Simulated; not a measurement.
# What Ti3AlN (Pm-3m) distorts into

Which phase does Ti3AlN (Pm-3m) fall into along its unstable mode, and how much energy does it gain?

Main program and level: unnamed code; DFT PBEsol, scalar-relativistic, plane waves, PAW; PAW set soft_1.

Most raw output is cut from this account.

### Step 1. Starting point

The structure is cubic, space group Pm-3m (No. 221). Conventional cell: a = 4.085 Å, b = 4.085 Å, c = 4.085 Å, α = 90.00°, β = 90.00°, γ = 90.00°. Ti has 2 N at 2.04 Å nearest. Nearest to Al lie 12 Ti at 2.89 Å. Nearest to N lie 6 Ti at 2.04 Å. Farther neighbours and most contacts between anions are not listed.

As a file:

```cif
data_structure
_symmetry_space_group_name_H-M 'Pm-3m'
_symmetry_Int_Tables_number 221
_cell_length_a 4.0851
_cell_length_b 4.0851
_cell_length_c 4.0851
_cell_angle_alpha 90.000
_cell_angle_beta 90.000
_cell_angle_gamma 90.000
_cell_volume 68.17
loop_
_atom_site_label
_atom_site_type_symbol
_atom_site_symmetry_multiplicity
_atom_site_Wyckoff_symbol
_atom_site_fract_x
_atom_site_fract_y
_atom_site_fract_z
_atom_site_occupancy
Ti1 Ti 3 c 0.50000 0.00000 0.50000 1
Al1 Al 1 a 0.00000 0.00000 0.00000 1
N1 N 1 b 0.50000 0.50000 0.50000 1
```

### Step 2. Phonons on a q mesh

The cell comes from relaxations at this level that are not shown. Stability and thermal properties need the whole zone. Linear response on a 4×4×4 q mesh gives force constants as far as a supercell of that size would.

The input, input.yaml:

```yaml
crystal:
  lattice:
    - [4.0851116483, 0.0, 0.0]
    - [0.0, 4.0851116483, 0.0]
    - [0.0, 0.0, 4.0851116483]
  atoms:
    - { symbol: Ti, position: [0.5, 0.0, 0.5] }
    - { symbol: Ti, position: [0.5, 0.5, 0.0] }
    - { symbol: Ti, position: [0.0, 0.5, 0.5] }
    - { symbol: Al, position: [0.0, 0.0, 0.0] }
    - { symbol: "N", position: [0.5, 0.5, 0.5] }
kpoints:
  mp_grid: { grid: [12, 12, 12] }
hamiltonian:
  xc: pbesol
  pseudopotentials: { kind: paw, paw: { folder: soft_1 }, xc_functional: pbe }
scf:
  occupations: { method: methfessel_paxton, width: 0.2 }
output:
  eigenvalues: true
phonons:
  method: dfpt
  qmesh: [4, 4, 4]
  temperatures: { t_max: 1000, t_step: 50 }
  qpath:
    path:
      - [[0.0, 0.0, 0.0], [0.0, 0.5, 0.0], [0.5, 0.5, 0.0], [0.0, 0.0, 0.0], [0.5, 0.5, 0.5], [0.0, 0.5, 0.0]]
      - [[0.5, 0.5, 0.5], [0.5, 0.5, 0.0]]
    npoints: 10
```

Launch:

```
dft run input.yaml --threads 4 --pin off --max-ram 10240MiB --backend cpu --events-out ev --progress --plain --runs-dir out
```

Wall time 47 min (4 threads of Arm Neoverse V1, shared host); peak memory 6.5 GiB; 3 h of CPU time.

Numbers from this step:

```
volume per atom                                         : 13.63 Å³
gap on the k-mesh                                       : 0 eV
sum-rule residual before enforcement                    : 1.01e-5 eV/Å²
lowest frequency on the path                            : -108.2 cm⁻¹
point group                                             : m-3m
highest frequency on the path or at a solved wavevector : 659.3 cm⁻¹
highest optical mode at the zone centre (no LO-TO term) : 656.9 cm⁻¹
lowest optical zone-centre mode                         : 158.3 cm⁻¹
lowest mode on the q mesh (acoustic modes at Γ apart)   : -108.2 cm⁻¹
```

Frequencies (cm⁻¹) solved at each irreducible wavevector; negative means imaginary. Frequencies by wavevector, by row:

```tsv
q in reciprocal lattice units	star	mode 1	mode 2	mode 3	mode 4	mode 13	mode 14	mode 15
0 0 0	1	0	0	0	158.3	656.9	656.9	656.9
0 0 0.25	6	73.4	73.4	108.7	189.2	628.1	659.1	659.1
0 0 -0.5	3	144.6	146.8	146.8	161.7	586.9	658.8	658.8
0 0.25 0.25	12	52.2	95	160.2	192.6	627.3	627.9	652.4
0 0.25 -0.5	12	43.9	144.7	160	163	584	629.7	646.9
0 -0.5 -0.5	3	-108.2	153.6	153.6	156.3	588	588	634.4
0.25 0.25 0.25	8	90.7	90.7	177.7	195.5	623.8	623.8	625.3
0.25 0.25 -0.5	12	75.7	119	143.8	185.7	585.4	622.6	625.3
0.25 -0.5 -0.5	6	-17	123	123	196.8	590.4	590.4	620.9
-0.5 -0.5 -0.5	1	89.9	89.9	89.9	206.4	601.4	601.4	601.4
```

Interpolated from a 4×4×4 q mesh. Phonon branches along the path, in cm⁻¹:

```tsv
point	branch 1	branch 2	branch 3	branch 4	branch 12	branch 13	branch 14	branch 15
Γ	0	0	0	158	276	657	657	657
halfway	73	73	109	189	293	628	659	659
X	145	147	147	162	354	587	659	659
halfway	44	145	160	163	357	584	630	647
M	-108	154	154	156	380	588	588	634
halfway	52	95	160	193	296	627	628	652
Γ	0	0	0	158	276	657	657	657
halfway	91	91	178	196	308	624	624	625
R	90	90	90	206	434	601	601	601
halfway	76	119	144	186	367	585	623	625
X	145	147	147	162	354	587	659	659
jump to R	90	90	90	206	434	601	601	601
halfway	-17	123	123	197	399	590	590	621
M	-108	154	154	156	380	588	588	634
```

Symmetry leaves 10 wavevectors to solve. The lowest mode among them, the acoustic zeros apart, lies at q = (0, -0.5, -0.5) and is imaginary, 108.2i cm⁻¹, so the energy falls along it.

### Step 3. The mode frozen in, largest atomic shift 0 Å

The mode followed lies at q = (0, -0.5, -0.5) with frequency 108.2i cm⁻¹, the softest among the wavevectors solved. At small amplitude the distorted cell has space group no. 127 by a symmetry search on the positions. The undistorted cell that holds it gives the zero of energy on the same k mesh.

System of this step: Ti3AlN. The structure is cubic, space group Pm-3m (No. 221). The conventional cell has a = 4.085 Å, b = 4.085 Å, c = 4.085 Å, α = 90.00°, β = 90.00°, γ = 90.00°. Ti has 2 N at 2.04 Å nearest. Nearest to Al lie 12 Ti at 2.89 Å. Nearest to N lie 6 Ti at 2.04 Å. Farther neighbours and most contacts between anions are not listed.

The input, input.yaml:

```yaml
crystal:
  lattice:
    - [-4.0851116483, 0.0, 0.0]
    - [0.0, -4.0851116483, -4.0851116483]
    - [0.0, -4.0851116483, 4.0851116483]
  atoms:
    - { symbol: Ti, position: [0.5, 0.25, 0.75] }
    - { symbol: Ti, position: [0.5, 0.75, 0.25] }
    - { symbol: Ti, position: [0.5, 0.75, 0.75] }
    - { symbol: Ti, position: [0.5, 0.25, 0.25] }
    - { symbol: Ti, position: [0.0, 0.0, 0.5] }
    - { symbol: Ti, position: [0.0, 0.5, 0.0] }
    - { symbol: Al, position: [1.0, 1.0, 0.0] }
    - { symbol: Al, position: [1.0, 0.5, 0.5] }
    - { symbol: "N", position: [0.5, 0.0, 0.5] }
    - { symbol: "N", position: [0.5, 0.5, 0.0] }
kpoints:
  mp_grid: { grid: [10, 6, 6] }
hamiltonian:
  xc: pbesol
  pseudopotentials: { kind: paw, paw: { folder: soft_1 }, xc_functional: pbe }
scf:
  occupations: { method: methfessel_paxton, width: 0.2 }
output:
  forces: true
  stress: true
  eigenvalues: true
```

The job ended after 7.9 s (4 threads; peak memory 0.7 GiB).

Numbers from this step:

* pressure: 0.009065 GPa
* energy from the undistorted cell: 0 meV/atom

The run ends at a pressure of 0.01 GPa.

### Step 4. The mode frozen in, largest atomic shift 0.22 Å

The atoms are moved along the unstable eigenvector, the largest shift by 0.22 Å, with the cell fixed.

input.yaml, the sections that differ from step 3:

```yaml
crystal:
  lattice:
    - [-4.0851116483, 0.0, 0.0]
    - [0.0, -4.0851116483, -4.0851116483]
    - [0.0, -4.0851116483, 4.0851116483]
  atoms:
    - { symbol: Ti, position: [0.5, 0.2230729514, 0.7769270486] }
    - { symbol: Ti, position: [0.5, 0.7769270486, 0.2230729514] }
    - { symbol: Ti, position: [0.5, 0.7230729514, 0.7230729514] }
    - { symbol: Ti, position: [0.5, 0.2769270486, 0.2769270486] }
    - { symbol: Ti, position: [0.0, 0.0, 0.5] }
    - { symbol: Ti, position: [0.0, 0.5, 0.0] }
    - { symbol: Al, position: [1.0, 1.0, 0.0] }
    - { symbol: Al, position: [1.0, 0.5, 0.5] }
    - { symbol: "N", position: [0.5, 0.0, 0.5] }
    - { symbol: "N", position: [0.5, 0.5, 0.0] }
# kpoints, hamiltonian, scf, output: as in step 3
```

Wall time 7.9 s (4 threads); peak memory 0.7 GiB.

Numbers from this step:

- pressure: -0.4670 GPa
- energy from the undistorted cell: -8.246 meV/atom

The energy, extrapolated to zero smearing, is -8.25 meV/atom against the undistorted cell.

The run ends at a pressure of -0.47 GPa, with forces up to 0.023 eV/Å.

### Step 5. Energy along the mode, all amplitudes (two of the runs are shown above)

An imaginary frequency means negative curvature, so the energy should fall and then rise again as anharmonic terms take over.

Numbers from this step:

| Property | Result |
| --- | --- |
| depth at the lowest point sampled | 8.246 meV/atom |
| largest atomic shift at that point | 0.22 Å |

Energy from the parent against largest atomic shift:

```tsv
largest atomic shift (Å)	energy from the parent (meV/atom)
0.000	0
0.040	-0.635
0.080	-2.37
0.140	-5.87
0.220	-8.25
0.320	1.12
0.450	49.9
```

Displacement at unit largest shift by atom:

```tsv
atom	x (Å)	y (Å)	z (Å)	size
Ti1	0.00	0.00	1.00	1.00
Ti2	0.00	0.00	-1.00	1.00
Ti3	0.00	1.00	0.00	1.00
Ti4	0.00	-1.00	0.00	1.00
Ti5	0.00	0.00	0.00	0.00
Ti6	0.00	0.00	0.00	0.00
Al7	0.00	0.00	0.00	0.00
Al8	0.00	0.00	0.00	0.00
N9	0.00	0.00	0.00	0.00
N10	0.00	0.00	0.00	0.00
```

The lowest of the steps tried is at 0.22 Å, 8.25 meV/atom below the parent; the bottom of the well need not coincide with a step.

### Step 6. Relaxation from the frozen mode

Starting from the lowest point found, all atoms and the cell are let go, so that strain and other modes of the same symmetry can join in.

Changes to input.yaml since step 4:

```diff
@@ -27 +27,10 @@
   eigenvalues: true
+  write_density: true
+  write_potential: true
+  elf: true
+  volumetric_format: npy
+relax:
+  adjacent_minimum: "off"
+  f_tol: 0.002
+  max_steps: 120
+  cell: { stress_tol: 0.03 }
```

Wall time 63 s (4 threads); peak memory 0.74 GiB.

The steps of the relaxation:

```tsv
step	energy less that of the first step (eV)	largest force component (eV/Å)	pressure (GPa)	volume (Å³)
1	0.0000	0.0232	-0.47	136.35
2	-0.0049	0.0055	0.05	135.93
3	-0.0115	0.0228	0.19	135.82
4	-0.0125	0.0181	-0.01	135.97
5	-0.0126	0.0117	0.03	135.92
6	-0.0127	0.0004	0.00	135.95
7*	-0.0126	0.0004	0.00	135.95
```

Relaxation steps marked * repeat the geometry before them on a plane-wave basis chosen anew for their cell, so energy and pressure can jump there.

Forces are held to the 16 operations that the run works with; a distortion that breaks them can't arise in this run.

```tsv
cell as run	before	after	change
a (Å)	4.085	4.149	+1.6 %
b (Å)	5.777	5.724	-0.9 %
c (Å)	5.777	5.724	-0.9 %
volume (Å³/atom)	13.63	13.60	-0.3 %
```

The atoms that moved most (Å, as changes of fractional coordinates times the final cell):

```tsv
atom	dx	dy	dz	length
Ti4	0.000	-0.015	0.000	0.015
Ti2	0.000	0.000	-0.015	0.015
Ti1	0.000	0.000	0.015	0.015
Ti3	0.000	0.015	0.000	0.015
```

Numbers from this step:

```
pressure        : 1.31e-4 GPa
volume per atom : 13.60 Å³
```

Electrostatic potential energy in the ac plane at fractional y = 0.000, with atoms of Ti and Al and N within 0.2 Å of it. With pseudopotentials it is smooth inside the atoms' cores, unlike the true potential.

Ten even steps from '0' (-30 eV) to '9' (16 eV), each cell a mean:
```
98679999998668
76689999999766
67899999999976
88999999999998
99999998999999
88999999999988
34789987899864
01478732478621
00267400058510
00257300047400
00368610278620
23689876799853
67899999999987
89999999999999
99999998999999
77899999999987
66789999999866
97679999998768
99679999998679
```
Columns run along a (4.1 Å; values clipped at the 3rd and 97th percentile), rows up along c (5.7 Å). Atoms in or near the plane, at fractional coordinates: Ti at (0.00, 0.50), Al at (0.00, 0.00), N at (0.50, 0.50).

ELF in the ac plane at fractional y = 0.000, with atoms of Ti and Al and N within 0.2 Å of it. It is the smooth field of the valence electrons, not physical close to the nuclei.

Ten even steps from '0' (0.06) to '9' (0.78), each cell a mean:
```
10378766678610
02687644567741
67886422347886
77875311236787
44554211234554
11234444443311
43115799873124
88416999993168
89616952793288
79617941693288
99516987993179
65215899983136
11124566553211
23454322234543
67764211135777
77875321246887
24787533457863
00478655678720
70278766778601
```
Columns run along a (4.1 Å), rows up along c (5.7 Å). Atoms in or near the plane, at fractional coordinates: Ti at (0.00, 0.50), Al at (0.00, 0.00), N at (0.50, 0.50).

Valence density in the ac plane at fractional y = 0.000, with atoms of Ti and Al and N within 0.2 Å of it. It is the smooth field of the valence electrons, not physical close to the nuclei.

Ten steps, logarithmic in the rise over the least value, from '0' (0 e/Å³) to '9' (11 e/Å³), each cell a mean:
```
00111111111110
11121111111211
11211111111121
11111111111111
11111122111111
22112222221112
54222344432234
87433466543367
99644577653479
99644677753489
98533567643368
65322355432245
32212233322122
11111122211111
11111111111111
11111111111111
11111111111211
00121111111110
00111111111110
```
Columns run along a (4.1 Å), rows up along c (5.7 Å). Atoms in or near the plane, at fractional coordinates: Ti at (0.00, 0.50), Al at (0.00, 0.00), N at (0.50, 0.50).

The distorted start has space group P4/mbm; the relaxation ends in P4/mbm.

### Step 7. The new phase in its own primitive cell

The relaxed structure is symmetrised, reduced to its primitive cell and relaxed tightly, as its phonons need.

The input, input.yaml:

```yaml
crystal:
  lattice:
    - [5.7243326029, 0.0, 0.0]
    - [0.0, 5.7243326029, 0.0]
    - [0.0, 0.0, 4.1488679938]
  atoms:
    - { symbol: Ti, position: [0.221265075, 0.278734925, 0.5] }
    - { symbol: Ti, position: [0.778734925, 0.721265075, 0.5] }
    - { symbol: Ti, position: [0.721265075, 0.221265075, 0.5] }
    - { symbol: Ti, position: [0.278734925, 0.778734925, 0.5] }
    - { symbol: Ti, position: [0.0, 0.0, 0.0] }
    - { symbol: Ti, position: [0.5, 0.5, 0.0] }
    - { symbol: Al, position: [0.0, 0.5, 0.0] }
    - { symbol: Al, position: [0.5, 0.0, 0.0] }
    - { symbol: "N", position: [0.0, 0.0, 0.5] }
    - { symbol: "N", position: [0.5, 0.5, 0.5] }
kpoints:
  mp_grid: { grid: [6, 6, 8] }
hamiltonian:
  xc: pbesol
  pseudopotentials: { kind: paw, paw: { folder: soft_1 }, xc_functional: pbe }
scf:
  occupations: { method: methfessel_paxton, width: 0.2 }
output:
  forces: true
  stress: true
  eigenvalues: true
relax:
  adjacent_minimum: "off"
  f_tol: 0.001
  max_steps: 60
  cell: { stress_tol: 0.01 }
```

Elapsed: 20 s, on 4 threads; peak memory 0.69 GiB.

Little changed from the start: no atom moved by 0.005 Å and no cell edge by 0.1 %.

This step gave:

```
pressure : -9.20e-4 GPa
```

The largest force component left is 0.27 meV/Å and the pressure is -0.001 GPa, within the tolerances set. The cell now holds 13.60 Å³/atom.

### Step 8. Modes of the new phase, k-mesh 6×6×8

A relaxed structure may still be a saddle point, so its zone-centre modes are computed. No field response is asked, since the mesh shows no gap.

input.yaml, the sections that differ from step 7:

```yaml
crystal:
  lattice:
    - [5.7243137159, 0.0, 0.0]
    - [0.0, 5.7243137159, 0.0]
    - [0.0, 0.0, 4.1489621829]
  atoms:
    - { symbol: Ti, position: [0.2212813007, 0.2787186993, 0.5] }
    - { symbol: Ti, position: [0.7787186993, 0.7212813007, 0.5] }
    - { symbol: Ti, position: [0.7212813007, 0.2212813007, 0.5] }
    - { symbol: Ti, position: [0.2787186993, 0.7787186993, 0.5] }
    - { symbol: Ti, position: [0.0, 0.0, 0.0] }
    - { symbol: Ti, position: [0.5, 0.5, 0.0] }
    - { symbol: Al, position: [0.0, 0.5, 0.0] }
    - { symbol: Al, position: [0.5, 0.0, 0.0] }
    - { symbol: "N", position: [0.0, 0.0, 0.5] }
    - { symbol: "N", position: [0.5, 0.5, 0.5] }
output:
  eigenvalues: true
phonons:
  method: dfpt
# kpoints, hamiltonian, scf: as in step 7
# relax: removed
```

It took 4 min on 4 threads; peak memory 2.8 GiB; 16 min of CPU time.

Numbers from this step:

```
sum-rule residual before enforcement                    : 6.93e-5 eV/Å²
point group                                             : 4/mmm
highest optical mode at the zone centre (no LO-TO term) : 653.8 cm⁻¹
lowest optical zone-centre mode                         : 113.8 cm⁻¹
```

Patterns of degenerate modes are one choice out of their space. Modes at Γ, with each element's share of the kinetic energy:

```tsv
mode	frequency (cm⁻¹)	symmetry	Ti %	Al %	N %
1	0.0	acoustic	78	15	8
2	0.0	acoustic	78	15	8
3	0.0	acoustic	78	15	8
4	113.8	Eu	77	22	1
5	113.8	Eu	77	22	1
6	136.0	A1g	100	0	0
7	172.6	A1u	77	0	23
8	209.3	Eg	100	0	0
9	209.3	Eg	100	0	0
10	215.1	Eu	81	3	16
11	215.1	Eu	81	3	16
12	223.2	B1u	55	45	0
13	231.5	B2g	100	0	0
14	238.1	Eu	52	46	2
15	238.1	Eu	52	46	2
16	244.0	A2u	79	3	18
17	260.6	B1g	100	0	0
18	278.0	Eu	71	27	2
19	278.0	Eu	71	27	2
20	296.9	A2u	18	82	0
21	321.1	B1u	45	55	0
22	323.7	Eu	15	85	0
23	323.7	Eu	15	85	0
24	381.7	A2g	100	0	0
25	604.8	Eu	2	1	98
26	604.8	Eu	2	1	98
27	614.3	A1u	23	0	77
28	637.1	A2u	25	0	75
29	653.8	Eu	26	1	73
30	653.8	Eu	26	1	73
```

Displacements in mode 5 (113.8 cm⁻¹), the largest set to 1:
```
Ti1  0.00 -0.21  0.00
Ti2  0.00 -0.21  0.00
Ti3  0.13  0.24  0.00
Ti4  0.13  0.24  0.00
Ti5  0.40 -0.93  0.00
Ti6 -0.17  1.00  0.00
Al7 -0.50 -0.75  0.00
Al8 -0.11  0.58  0.00
N9  -0.23 -0.12  0.00
N10 -0.26 -0.03  0.00
```

Displacements in mode 8 (209.3 cm⁻¹), the largest set to 1:
```
Ti1  0.00  0.00  0.37
Ti2  0.00  0.00 -0.37
Ti3  0.00  0.00  1.00
Ti4  0.00  0.00 -1.00
Ti5  0.00  0.00  0.00
Ti6  0.00  0.00  0.00
Al7  0.00  0.00  0.00
Al8  0.00  0.00  0.00
N9   0.00  0.00  0.00
N10  0.00  0.00  0.00
```

Before it was imposed, the acoustic sum rule was missed by 6.9e-5 eV/Å². Small misses are needed for a sound result but don't prove that mesh and cutoff are converged. The lowest optical mode is real, 114 cm⁻¹.

### Step 9. The phases reached

The phases reached along the modes that were followed are set side by side.

Energies are those of the first relaxation, on the mesh of the frozen mode; space group, volume and gap are those of the last relaxation. Phases, by row:

```tsv
mode frozen in	space group	energy from parent (meV/atom)	volume (Å³/atom)	gap on mesh (eV)	lowest zone-centre optical mode (cm⁻¹)	largest shift (Å)
parent	Pm-3m	0	13.63	0	–	–
q = (0, -0.5, -0.5), 108i cm⁻¹	P4/mbm	-9.44	13.6	0	113.8	0.233
```

### Step 10. Results

```yaml
unstable_mode_of_the_parent: q = (0, -0.5, -0.5), 108i cm⁻¹
depth_at_the_lowest_point_sampled: 8.25 meV/atom
largest_atomic_shift_at_that_point: 0.22 Å
space_group_reached_within_0p01_a: P4/mbm
energy_gained_over_the_parent_first_relaxation_on_the_mesh_of_the_frozen_mode: 9.44 meV/atom
volume_per_atom_phase_reached: 13.6 Å³
lowest_optical_zone_centre_mode_phase_reached: 114 cm⁻¹
highest_optical_mode_at_the_zone_centre_no_lo_to_term_phase_reached: 654 cm⁻¹
```

In words: Along this mode the structure falls into P4/mbm, 9.44 meV/atom below the parent. At the parent's cell the well is 8.246 meV/atom deep on the steps tried, with its lowest point at a shift of 0.22 Å. Relaxing atoms and cell changes the gain by +1.19 meV/atom against the lowest step (energies at zero smearing). The new phase has no imaginary mode at the zone centre of its cell; other wavevectors were not checked. Each path keeps the symmetry of its pattern, so a lower phase may lie along a pattern not tried. With no gap, or one that is small against the smearing, the frequencies hang on the k mesh and the smearing, most of all near Kohn anomalies. The PAW files were made for PBE and serve the other functionals too.

[Logs are printed without paths, hosts, clocks, repeated set-up lines and the standing remarks that a program may print on its own settings, such as how far it seeks lower states.]

[Hosts, paths, dates, database ids (printed as entryN), source tags and the programs' standing remarks are cut or masked in the printed files.]
